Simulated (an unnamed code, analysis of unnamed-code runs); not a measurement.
**Charge state −1 of Te_Si in Si (Fd-3m)**

One charge state (−1) of a substitutional impurity in Si (Fd-3m), run in a cell of 64 host atoms with 1 Si taken out and 1 Te put in.

Program: the unnamed code. Level of theory: plane-wave PAW DFT, PBE; relaxation and single points of a defect supercell at fixed charge in a uniform background. Results are calculated unless marked as measured.

## Step 1: Set-up

The cell holds 64 atoms: 63 Si and 1 Te. Cell: a = 10.940 Å, b = 10.940 Å, c = 10.940 Å, α = 90.0°, β = 90.0°, γ = 90.0°. It derives from Si (space group Fd-3m). Nearest the centre at fractional (0.500, 0.500, 0.500): Te57 at 0.00 Å, Si16 at 2.37 Å, Si38 at 2.37 Å, Si23 at 2.37 Å, Si61 at 2.37 Å, Si28 at 3.87 Å, Si19 at 3.87 Å, Si12 at 3.87 Å. The cell carries charge −1.

As a file:

```xyz
64
Lattice="10.9396 0.0000 0.0000 0.0000 10.9396 0.0000 0.0000 0.0000 10.9396" Properties=species:S:1:pos:R:3 pbc="T T T"
Si    0.0000    0.0000    0.0000
Si    0.0000    2.7349    2.7349
Si    2.7349    0.0000    2.7349
Si    2.7349    2.7349    0.0000
Si    1.3675    1.3675    1.3675
Si    1.3675    4.1024    4.1024
Si    4.1024    1.3675    4.1024
Si    4.1024    4.1024    1.3675
Si    0.0000    0.0000    5.4698
Si    0.0000    2.7349    8.2047
Si    2.7349    0.0000    8.2047
Si    2.7349    2.7349    5.4698
Si    1.3675    1.3675    6.8373
Si    1.3675    4.1024    9.5722
Si    4.1024    1.3675    9.5722
Si    4.1024    4.1024    6.8373
Si    0.0000    5.4698    0.0000
Si    0.0000    8.2047    2.7349
Si    2.7349    5.4698    2.7349
Si    2.7349    8.2047    0.0000
Si    1.3675    6.8373    1.3675
Si    1.3675    9.5722    4.1024
Si    4.1024    6.8373    4.1024
Si    4.1024    9.5722    1.3675
Si    0.0000    5.4698    5.4698
Si    0.0000    8.2047    8.2047
Si    2.7349    5.4698    8.2047
Si    2.7349    8.2047    5.4698
Si    1.3675    6.8373    6.8373
Si    1.3675    9.5722    9.5722
Si    4.1024    6.8373    9.5722
Si    4.1024    9.5722    6.8373
Si    5.4698    0.0000    0.0000
Si    5.4698    2.7349    2.7349
Si    8.2047    0.0000    2.7349
Si    8.2047    2.7349    0.0000
Si    6.8373    1.3675    1.3675
Si    6.8373    4.1024    4.1024
Si    9.5722    1.3675    4.1024
Si    9.5722    4.1024    1.3675
Si    5.4698    0.0000    5.4698
Si    5.4698    2.7349    8.2047
Si    8.2047    0.0000    8.2047
Si    8.2047    2.7349    5.4698
Si    6.8373    1.3675    6.8373
Si    6.8373    4.1024    9.5722
Si    9.5722    1.3675    9.5722
Si    9.5722    4.1024    6.8373
Si    5.4698    5.4698    0.0000
Si    5.4698    8.2047    2.7349
Si    8.2047    5.4698    2.7349
Si    8.2047    8.2047    0.0000
Si    6.8373    6.8373    1.3675
Si    6.8373    9.5722    4.1024
Si    9.5722    6.8373    4.1024
Si    9.5722    9.5722    1.3675
Te    5.4698    5.4698    5.4698
Si    5.4698    8.2047    8.2047
Si    8.2047    5.4698    8.2047
Si    8.2047    8.2047    5.4698
Si    6.8373    6.8373    6.8373
Si    6.8373    9.5722    9.5722
Si    9.5722    6.8373    9.5722
Si    9.5722    9.5722    6.8373
```

Screening for the image-charge correction: ε∞ = 12.98, ε0 = 12.98, from a response run on this crystal (DFPT, PBE) at that run's own cell.

The cell's shortest repeat is 10.9 Å.

The total moment is held at 1 μB.

## Step 2: Relaxation, PBE

Random displacements of about 0.05 Å break the site symmetry at the start, so that the relaxation can reach a distorted minimum if there is one. Forces are taken at the zone centre alone. The cell holds 1 electron more than the neutral one, with a uniform background that keeps it neutral on the whole. The electron count is odd, so at least one spin is unpaired; this run locks the moment at 1 μB.

File qm1_M1.relax_smeared/input.yaml:

```yaml
crystal:
  lattice:
    - [5.46982097, 0.0, 0.0]
    - [0.0, 5.46982097, 0.0]
    - [0.0, 0.0, 5.46982097]
  atoms:
    - { symbol: Si, position: [0.0, 0.0, 0.0] }
    - { symbol: Si, position: [0.0, 0.5, 0.5] }
    - { symbol: Si, position: [0.5, 0.0, 0.5] }
    - { symbol: Si, position: [0.5, 0.5, 0.0] }
    - { symbol: Si, position: [0.25, 0.25, 0.25] }
    - { symbol: Si, position: [0.25, 0.75, 0.75] }
    - { symbol: Si, position: [0.75, 0.25, 0.75] }
    - { symbol: Si, position: [0.75, 0.75, 0.25] }
  supercell: [2, 2, 2]
  defects: [{ substitution: { at: 56, symbol: Te } }]
total_charge: -1
basis:
  ecutwfc: 420
  xc_grid: 2
hamiltonian:
  xc: pbe
kpoints:
  mp_grid: { grid: [1, 1, 1] }
magnetization:
  spin_polarized: true
  initial_magnetization: 1
  spin_locking: { lock_magnetization: hard }
scf:
  occupations: { method: fermi_dirac, width: 0.01 }
  max_iter: 80
output:
  forces: true
  charged_corrections: { epsilon: 12.98, static_epsilon: 12.98 }
relax:
  f_tol: 0.01
  max_steps: 80
  random_displacement: { amplitude: 0.05, seed: 2972 }
checkpoint:
  write: "../qm1_M1.relax_smeared.run"
  compress: false
  write_wavefunctions: true
  write_every: 100000
```

Command:

```
$ dft run input.yaml --threads 4 --pin off --max-ram 8478MiB --backend cpu --events-out ev --progress --plain --runs-dir out
```

Numbers of over 12 decimals in the logs are rounded to 6 here.

Log:

```text
[... repeated set-up lines and file paths are left out, and long positions are rounded to six places ...]
Engine: dft, aarch64-unknown-linux-gnu
Pseudopotentials: kind: paw
Pseudopotential: Si, paw, valence charge 4, recommended cutoff 420 eV (normal), Si.paw
Pseudopotential: Te, paw, valence charge 16, recommended cutoff 420 eV (normal), Te.paw
Functional definition: PBE
  parameter kappa = 0.804
  parameter beta = 0.066725
  exchange = pbe_x(kappa = kappa, mu = beta*pi^2/3)
  correlation = pbe_c(beta = beta)
Crystal: 64 atoms, lattice volume = 1309.210 Å³
Basis set: ecut = 420 eV, 25677 PW (Γ), exchange–correlation on 150×150×150 points (8 copies of the dense FFT grid, shifted against one another)
Bands: 199, of which v1, the nominal top of the filled ones, is band 135 counted from 1 (134 counted from 0)
Symmetry: 1 space group operations
k-points: 1
Non-local potential: Si, projectors of the file, l = 0: 2, l = 1: 2, l = 2: 2
Non-local potential: Te, projectors of the file, l = 0: 2, l = 1: 2, l = 2: 2, l = 3: 2
PAW form: soft (Blöchl's): semilocal exchange-correlation on the pseudo side does not see the compensation charge
PAW one-centre angular grid: Si, 110 points (default); XC on 64 Gauss nodes
PAW one-centre angular grid: Te, 590 points (default); XC on 64 Gauss nodes
Initial density: superposition of atomic densities (chi_scale 0.1, normalization cell)
Starting moments: Σ|m| = 1 μB on 64 of 64 sites
Initial wavefunctions: pseudopotential atomic-orbital guess
Functional: x = pbe(κ = 0.804, μ = 0.219515), c = pbe(β = 0.066725)
SCF iter   1: F=—  HF=-47025.559263 eV  |F-HF|=—  |Δ(HF+E_count)|=         —  Δρ=2.36e-2 (↑2.33e-2 ↓2.36e-2)  dr2=3.41e1  dr2_m=1.60e-3  M=1.000 μB ∫|m|=1.000 μB  β_m=0.30  ethr=3.10e-3  ⟨swp⟩=8.0  Hψ=2132  notcnv=0  defer=40
preconditioner: auto → Kerker (q_TF=auto, 2.096 Å⁻¹)  [metal: Δε(μ)=0.015 eV  Ē_g=8.057 eV  σ=0.010 eV  W_gap=0.36  n_scr=202 (ndim 8)  ℏωp=16.5 eV  f_vac=0.000  D(μ)=68.49/eV (n_scr^D=618)]
spin=Collinear: Kerker preconditioning applied to the charge; magnetization (m = ρ↑ − ρ↓) channel mixes plain (no charge-response kernel on spin).
SCF iter   2: F=—  HF=-47022.703526 eV  |F-HF|=—  |Δ(HF+E_count)|=    2.86e0  Δρ=1.82e-2 (↑1.79e-2 ↓1.82e-2)  dr2=2.13e1  dr2_m=1.08e-3  M=1.000 μB ∫|m|=1.001 μB  β_m=0.64  ethr=3.10e-3  ⟨swp⟩=1.0  Hψ=458  notcnv=0  defer=40
SCF iter   3: F=—  HF=-47018.022009 eV  |F-HF|=—  |Δ(HF+E_count)|=    4.68e0  Δρ=2.21e-3 (↑2.19e-3 ↓2.21e-3)  dr2=3.11e-1  dr2_m=5.46e-4  M=1.000 μB ∫|m|=1.084 μB  β_m=0.82  ethr=3.10e-3  ⟨swp⟩=4.0  Hψ=621  notcnv=0  defer=40
SCF iter   4: F=—  HF=-47018.160075 eV  |F-HF|=—  |Δ(HF+E_count)|=   1.38e-1  Δρ=8.75e-4 (↑8.75e-4 ↓7.72e-4)  dr2=7.82e-2  dr2_m=4.42e-4  M=1.000 μB ∫|m|=1.146 μB  β_m=0.89  ethr=1.16e-4  ⟨swp⟩=3.5  Hψ=718  notcnv=0  defer=100
SCF iter   5: F=—  HF=-47018.195309 eV  |F-HF|=—  |Δ(HF+E_count)|=   3.52e-2  Δρ=5.70e-4 (↑4.59e-4 ↓5.70e-4)  dr2=6.16e-2  dr2_m=1.07e-4  M=1.000 μB ∫|m|=1.226 μB  β_m=0.76  ethr=2.91e-5  ⟨swp⟩=3.0  Hψ=619  notcnv=0  defer=100
SCF iter   6: F=—  HF=-47018.194347 eV  |F-HF|=—  |Δ(HF+E_count)|=   9.62e-4  Δρ=2.94e-4 (↑2.94e-4 ↓1.31e-4)  dr2=3.80e-3  dr2_m=3.93e-4  M=1.000 μB ∫|m|=1.364 μB  β_m=0.76  ethr=2.29e-5  ⟨swp⟩=3.0  Hψ=481  notcnv=0  defer=100
SCF iter   7: F=—  HF=-47018.196905 eV  |F-HF|=—  |Δ(HF+E_count)|=   2.56e-3  Δρ=2.72e-4 (↑2.72e-4 ↓1.86e-4)  dr2=6.20e-4  dr2_m=6.00e-4  M=1.000 μB ∫|m|=1.530 μB  β_m=0.88  ethr=1.41e-6  ⟨swp⟩=2.0  Hψ=571  notcnv=0  defer=100
SCF iter   8: F=—  HF=-47018.201985 eV  |F-HF|=—  |Δ(HF+E_count)|=   5.08e-3  Δρ=3.35e-4 (↑3.35e-4 ↓2.24e-4)  dr2=1.65e-3  dr2_m=8.55e-4  M=1.000 μB ∫|m|=1.845 μB  β_m=0.94  ethr=2.30e-7  ⟨swp⟩=3.5  Hψ=869  notcnv=0  defer=100
SCF iter   9: F=-47018.210872 eV  HF=-47018.210477 eV  |F-HF|=3.95e-4  |Δ(HF+E_count)|=   8.49e-3  Δρ=1.62e-4 (↑1.42e-4 ↓1.62e-4)  dr2=8.55e-4  dr2_m=1.81e-4  M=1.000 μB ∫|m|=2.330 μB  β_m=0.95  ethr=2.30e-7  ⟨swp⟩=4.5  Hψ=1006  notcnv=0  defer=100
SCF iter  10: F=-47018.210644 eV  HF=-47018.209885 eV  |F-HF|=7.59e-4  |Δ(HF+E_count)|=   5.92e-4  Δρ=1.47e-4 (↑1.47e-4 ↓1.33e-4)  dr2=2.37e-4  dr2_m=2.19e-4  M=1.000 μB ∫|m|=2.152 μB  β_m=0.97  ethr=2.30e-7  ⟨swp⟩=3.5  Hψ=863  notcnv=0  defer=100
SCF iter  11: F=-47018.211494 eV  HF=-47018.211580 eV  |F-HF|=8.65e-5  |Δ(HF+E_count)|=   1.70e-3  Δρ=5.80e-5 (↑5.80e-5 ↓3.52e-5)  dr2=2.03e-4  dr2_m=1.43e-5  M=1.000 μB ∫|m|=2.287 μB  β_m=0.99  ethr=8.82e-8  ⟨swp⟩=3.5  Hψ=859  notcnv=0  defer=100
SCF iter  12: F=-47018.211571 eV  HF=-47018.211634 eV  |F-HF|=6.35e-5  |Δ(HF+E_count)|=   5.38e-5  Δρ=2.98e-5 (↑2.98e-5 ↓2.81e-5)  dr2=1.11e-4  dr2_m=3.71e-6  M=1.000 μB ∫|m|=2.273 μB  β_m=0.99  ethr=7.55e-8  ⟨swp⟩=2.0  Hψ=560  notcnv=0  defer=100
SCF iter  13: F=-47018.211622 eV  HF=-47018.211650 eV  |F-HF|=2.80e-5  |Δ(HF+E_count)|=   1.55e-5  Δρ=2.05e-5 (↑1.51e-5 ↓2.05e-5)  dr2=4.70e-5  dr2_m=1.21e-6  M=1.000 μB ∫|m|=2.269 μB  β_m=1.00  ethr=4.12e-8  ⟨swp⟩=2.0  Hψ=607  notcnv=0  defer=100
SCF iter  14: F=-47018.211649 eV  HF=-47018.211652 eV  |F-HF|=2.21e-6  |Δ(HF+E_count)|=   1.86e-6  Δρ=9.58e-6 (↑8.68e-6 ↓9.58e-6)  dr2=6.27e-6  dr2_m=7.52e-7  M=1.000 μB ∫|m|=2.268 μB  β_m=0.93  ethr=1.75e-8  ⟨swp⟩=2.5  Hψ=563  notcnv=0  defer=100
SCF iter  15: F=-47018.211645 eV  HF=-47018.211632 eV  |F-HF|=1.25e-5  |Δ(HF+E_count)|=   1.95e-5  Δρ=1.86e-5 (↑1.86e-5 ↓1.71e-5)  dr2=2.80e-6  dr2_m=3.66e-6  M=1.000 μB ∫|m|=2.285 μB  β_m=0.96  ethr=9.29e-10  ⟨swp⟩=6.0  Hψ=1464  notcnv=0
SCF iter  16: F=-47018.211654 eV  HF=-47018.211652 eV  |F-HF|=2.06e-6  |Δ(HF+E_count)|=   1.96e-5  Δρ=7.56e-6 (↑7.53e-6 ↓7.56e-6)  dr2=7.05e-7  dr2_m=6.43e-7  M=1.000 μB ∫|m|=2.278 μB  β_m=0.98  ethr=9.29e-10  ⟨swp⟩=5.0  Hψ=1308  notcnv=0
SCF iter  17: F=-47018.211656 eV  HF=-47018.211656 eV  |F-HF|=9.73e-8  |Δ(HF+E_count)|=   4.09e-6  Δρ=1.64e-6 (↑1.64e-6 ↓1.57e-6)  dr2=3.80e-8  dr2_m=2.85e-8  M=1.000 μB ∫|m|=2.274 μB  β_m=0.99  ethr=2.62e-10  ⟨swp⟩=5.0  Hψ=1206  notcnv=0
SCF iter  18: F=-47018.211656 eV  HF=-47018.211656 eV  |F-HF|=1.57e-8  |Δ(HF+E_count)|=   2.17e-7  Δρ=9.11e-7 (↑7.80e-7 ↓9.11e-7)  dr2=2.18e-8  dr2_m=7.37e-9  M=1.000 μB ∫|m|=2.273 μB  β_m=1.00  ethr=1.41e-11  ⟨swp⟩=4.0  Hψ=936  notcnv=0
SCF iter  19: F=-47018.211656 eV  HF=-47018.211656 eV  |F-HF|=6.65e-9  |Δ(HF+E_count)|=   5.08e-8  Δρ=6.49e-7 (↑6.49e-7 ↓4.82e-7)  dr2=1.09e-8  dr2_m=3.36e-9  M=1.000 μB ∫|m|=2.273 μB  ethr=8.09e-12  ⟨swp⟩=3.0  Hψ=934  notcnv=0
at 1 of the mixer's solves, the last at iteration 8, it left a direction of its history that read negative out of its fit and stepped the other way along it
[...]
relax step   5: F+E_penalty+E_count = -47021.34762352 eV  Δ(F+E_penalty+E_count) = -4.557e-3 eV  max|allowed force component| = 4.215e-2 eV/Å  Δτ_max = 0.0165 Å  (7 SCF iters, dr2 threshold 6.68e-7 eV, accepted)
relax step   6: F+E_penalty+E_count = -47021.33408122 eV  Δ(F+E_penalty+E_count) = +1.354e-2 eV  max|allowed force component| = 2.751e-1 eV/Å  Δτ_max = 0.0553 Å  (8 SCF iters, dr2 threshold 2.96e-7 eV, rejected (line search))
relax step   7: F+E_penalty+E_count = -47021.35207065 eV  Δ(F+E_penalty+E_count) = -4.447e-3 eV  max|allowed force component| = 4.435e-2 eV/Å  Δτ_max = 0.0145 Å  (7 SCF iters, accepted)
relax step   8: F+E_penalty+E_count = -47021.31574960 eV  Δ(F+E_penalty+E_count) = +3.632e-2 eV  max|allowed force component| = 2.923e-1 eV/Å  Δτ_max = 0.1000 Å  (7 SCF iters, dr2 threshold 3.27e-7 eV, rejected (line search))
relax step   9: F+E_penalty+E_count = -47021.35346569 eV  Δ(F+E_penalty+E_count) = -1.395e-3 eV  max|allowed force component| = 1.316e-2 eV/Å  Δτ_max = 0.0148 Å  (8 SCF iters, accepted)
SCF iter   1: F=—  HF=-47021.354196 eV  |F-HF|=—  |Δ(HF+E_count)|=         —  Δρ=5.72e-5 (↑5.72e-5 ↓5.56e-5)  dr2=1.62e-4  dr2_m=1.14e-6  M=1.000 μB ∫|m|=1.156 μB  β_m=0.30  ethr=6.24e-7  ⟨swp⟩=5.0  Hψ=951  notcnv=0  defer=103
SCF iter   2: F=—  HF=-47021.354214 eV  |F-HF|=—  |Δ(HF+E_count)|=   1.76e-5  Δρ=4.14e-5 (↑4.14e-5 ↓4.02e-5)  dr2=7.66e-5  dr2_m=6.92e-7  M=1.000 μB ∫|m|=1.156 μB  β_m=0.65  ethr=6.01e-8  ⟨swp⟩=2.0  Hψ=460  notcnv=0  defer=103
SCF iter   3: F=—  HF=-47021.353583 eV  |F-HF|=—  |Δ(HF+E_count)|=   6.31e-4  Δρ=5.76e-6 (↑5.76e-6 ↓5.48e-6)  dr2=1.31e-6  dr2_m=5.08e-8  M=1.000 μB ∫|m|=1.156 μB  β_m=0.73  ethr=2.85e-8  ⟨swp⟩=2.0  Hψ=531  notcnv=0  defer=103
SCF iter   4: F=—  HF=-47021.353583 eV  |F-HF|=—  |Δ(HF+E_count)|=   4.25e-7  Δρ=1.86e-6 (↑1.86e-6 ↓1.39e-6)  dr2=1.52e-7  dr2_m=1.03e-8  M=1.000 μB ∫|m|=1.156 μB  β_m=0.85  ethr=4.85e-10  ⟨swp⟩=2.0  Hψ=566  notcnv=0  defer=103
iter 5 did not close the SCF: its close was put off for a magnetic moment that had not settled (scf_convergence_deferred on its scf_iter line)
SCF iter   5: F=-47021.353583 eV  HF=-47021.353583 eV  |F-HF|=7.93e-9  |Δ(HF+E_count)|=   1.06e-7  Δρ=7.06e-7 (↑7.06e-7 ↓4.64e-7)  dr2=2.99e-8  dr2_m=1.32e-9  M=1.000 μB ∫|m|=1.156 μB  β_m=0.92  ethr=3.72e-11  ⟨swp⟩=4.0  Hψ=1167  notcnv=0
SCF iter   6: F=-47021.353583 eV  HF=-47021.353583 eV  |F-HF|=2.63e-9  |Δ(HF+E_count)|=   1.95e-8  Δρ=2.36e-7 (↑2.36e-7 ↓1.90e-7)  dr2=7.30e-9  dr2_m=6.52e-11  M=1.000 μB ∫|m|=1.156 μB  ethr=1.11e-11  ⟨swp⟩=1.5  Hψ=973  notcnv=0
SCF 10 converged in 6 iterations: F = -47021.353583 eV  dr2 = 7.30e-9
relax step  10: F+E_penalty+E_count = -47021.35358314 eV  Δ(F+E_penalty+E_count) = -1.175e-4 eV  max|allowed force component| = 5.890e-3 eV/Å  Δτ_max = 0.0054 Å  (6 SCF iters, accepted)
NSCF: frozen V_eff on 1 k-points
the band table was solved once a step of the walk had ended and its energy, with any forces and stress, was formed, with the checks that follow a solve (2180 applications of the Hamiltonian). They found nothing against the state; [...]
SCF converged after 6 iterations
Stability checked in part: among states of this total moment the steps that led to this state did not find it unstable. No probe was made; neither looks for a lower state of another moment (fixed_total_moment; see scf.lower_state_search)
Magnetization: 1.0000 μB (135.0000 up, 134.0000 down)
Absolute magnetization: 1.1595 μB (∫|ρ↑−ρ↓|, with the PAW one-centre terms)
Spin contamination: 0.0015 ħ² per cell (⟨S²⟩ above its minimum at these occupations)
Per-site moments (μB) at R_I (Å): [(0.0014673, 0.980006), (0.00324234, 0.972667), (0.00324545, 0.972663), [... 61 left out ...]
Free energy (F): -47021.353583 eV
Harris-Foulkes:  -47021.353583 eV  (|F-HF|=2.63e-9)
Internal energy: -47021.353138 eV  (E = F + TS)
E sigma→0 (E₀):  -47021.353361 eV
Entropy (-TS):   -0.000445 eV (-0.007 meV/atom)
Fermi energy:    6.818381 (↑ 6.820073, ↓ 6.632359) eV
--- Per-component energies (eV) ---
  E_band       = 0.858637
  E_kinetic    = 2744.372148
  E_local      = -3829.211185  (includes V_loc(G=0)·N_el)
  E_nonlocal   = 1321.994940
  E_hartree    = 1680.145999
  E_xc         = -3607.580368
  E_vxc        = -3057.890721  (∫ρ·V_xc dr)
  E_paw        = -36970.527541  (= ΣΔE_a)
  E_vpaw       = -538.697487  (= ΣTr[D̂ρ^β])
  E_aug_tail   = 0.000178  (compensation charges beyond the density's cutoff)
  E_ewald      = -8360.547309
  E_smearing   = -0.000445  (= −TS)
  E_closure    = 0.000000  (closes the sum)
  E_deformation_potential = -12.458467  (in the stress; not in F)
  Σ components = -47021.353583   (vs F -47021.353583, Δ=0.00e0)
--- Forces (eV/Å), atoms counted from 1 ---
  atom   1  Si    -0.00182789    -0.00137668     0.00066813
  atom   2  Si    -0.00228726     0.00106203     0.00005461
  [... 9 atoms left out ...]
  atom  12  Si     0.00169813     0.00274714    -0.00041958
  [... 3 atoms left out ...]
  atom  16  Si     0.00144169     0.00155097    -0.00290295
  [... 2 atoms left out ...]
  atom  19  Si     0.00054846    -0.00216497     0.00159546
  [... 3 atoms left out ...]
  atom  23  Si     0.00007928     0.00000886    -0.00081106
  [... 4 atoms left out ...]
  atom  28  Si     0.00167805    -0.00072379    -0.00006962
  [... 9 atoms left out ...]
  atom  38  Si     0.00042683     0.00091697    -0.00076997
  [... 3 atoms left out ...]
  atom  42  Si    -0.00107446     0.00120902     0.00042115
  [... 1 atom left out ...]
  atom  44  Si    -0.00017285     0.00096262    -0.00040688
  [... 12 atoms left out ...]
  atom  57  Te    -0.00425333    -0.00588988     0.00369934
  [... 3 atoms left out ...]
  atom  61  Si     0.00291109     0.00277743     0.00051905
  [... 3 atoms left out ...]
  max |Σ_I F_I| component: 5.05e-6 eV/Å
--- Charged-cell corrections in eV (Makov–Payne, q = -1.000 e, ε = 12.980) ---
  F (periodic)     = -47021.353583  (uncorrected; the corrections below are reported, never added to it)
  E_corr1          = +0.143863  (monopole, q²α_M/2εL)
  F Makov-Payne    = -47021.209720  (F + E_corr1; no measured alignment; for a localised charge, not one spread in a band: unchecked)
  no potential alignment in this run, which stands beside a crystal: run the host's input off dft write-host-input, and read the two finished runs by dft place-levels (neither reads a slab, a wire or a sheet, whose cell leaves a vacuum)
--- Band table (eV) ---
  k-point 0 ↑: bands = ["-31.1058", "-31.1057", "-31.0938", "-31.0937", [... 191 left out ...] "10.8951", "10.8952", "10.9008", "10.9082"]
  k-point 0 ↓: bands = ["-31.1053", "-31.1052", "-31.0927", "-31.0925", [... 191 left out ...] "10.9125", "10.9201", "10.9202", "10.9251"]
--- Relaxed structure (10 steps of the walk, 8 accepted, 0 SCFs on fresh bases) ---
  F+E_penalty+E_count = -47021.35358314 eV   max|allowed force component| = 5.890e-3 eV/Å
  atoms:
    - { symbol: Si, position: [-0.000261, -0.000319, 0.000451] }
    - { symbol: Si, position: [-0.000189, 0.249228, 0.250861] }
    [... 9 atoms left out ...]
    - { symbol: Si, position: [0.246407, 0.246344, 0.498458] }
    [... 3 atoms left out ...]
    - { symbol: Si, position: [0.358534, 0.358472, 0.641670] }
    [... 2 atoms left out ...]
    - { symbol: Si, position: [0.245641, 0.498592, 0.247531] }
    [... 3 atoms left out ...]
    - { symbol: Si, position: [0.355266, 0.643339, 0.356806] }
    [... 4 atoms left out ...]
    - { symbol: Si, position: [0.245626, 0.752595, 0.501546] }
    [... 9 atoms left out ...]
    - { symbol: Si, position: [0.643301, 0.355265, 0.356886] }
    [... 3 atoms left out ...]
    - { symbol: Si, position: [0.501767, 0.246358, 0.753740] }
    [... 1 atom left out ...]
    - { symbol: Si, position: [0.752624, 0.245607, 0.501565] }
    [... 12 atoms left out ...]
    - { symbol: Te, position: [0.502734, 0.502789, 0.497211] }
    [... 3 atoms left out ...]
    - { symbol: Si, position: [0.643124, 0.643069, 0.644677] }
    [... 3 atoms left out ...]
```

Run time: 2.6 min. Hardware: 4 threads of Arm Neoverse V2, shared host; peak memory 1.7 GiB.

The steps of the relaxation:

```
step  energy less that of the first step (eV)  largest force component (eV/Å)
   1                                   0.0000                          2.6613
   2                                  -2.5708                          1.0440
   3                                  -3.1075                          0.1487
   4                                  -3.1314                          0.1034
   5                                  -3.1360                          0.0422
   6                                  -3.1224                          0.2751
   7                                  -3.1404                          0.0444
   8                                  -3.1041                          0.2923
   9                                  -3.1418                          0.0132
  10                                  -3.1419                          0.0059
```

Relaxation steps 6, 8 were tried and not accepted.

The atoms that moved most (Å, from the sites as typed, ahead of the random displacement, the mean shift of all atoms taken out):

```
atom      dx      dy      dz  length
Si23  -0.213   0.204  -0.203   0.358
Si38   0.203  -0.213  -0.203   0.357
Si61   0.201   0.201   0.211   0.354
Si16  -0.177  -0.177   0.178   0.308
Te57   0.033   0.034  -0.035   0.059
Si28  -0.045   0.032   0.013   0.056
Si27  -0.036   0.022   0.037   0.056
Si42   0.022  -0.037   0.037   0.056
```

The largest force component ends at 0.0059 eV/Å, within the tolerance of 0.01 eV/Å. The energy fell by 3.14 eV, counted from the randomly displaced start.

Neighbours of Te57 at the end:

```
atom  distance (Å)
Si61         2.705
Si38         2.707
Si23         2.707
Si16         2.735
Si50         3.858
Si51         3.858
Si60         3.858
Si19         3.921
Si34         3.922
Si28         3.922
Si58         3.922
Si59         3.923
Si44         3.923
Si12         3.967
Si27         3.968
Si42         3.968
```

(Part 1 of 2 ends here.)

[Logs are printed without paths, hosts, clocks, repeated set-up lines and the standing remarks that a program may print on its own settings, such as how far it seeks lower states.]

[Hosts, paths, dates, database ids (printed as entryN), source tags and the programs' standing remarks are cut or masked in the printed files.]

[A defect's name tells the site on which it was built; relaxed atoms can leave that site.]

[For some hosts the program warned that the k-mesh of the response run may be too coarse for force constants and the static dielectric constant; such warnings are not shown here.]
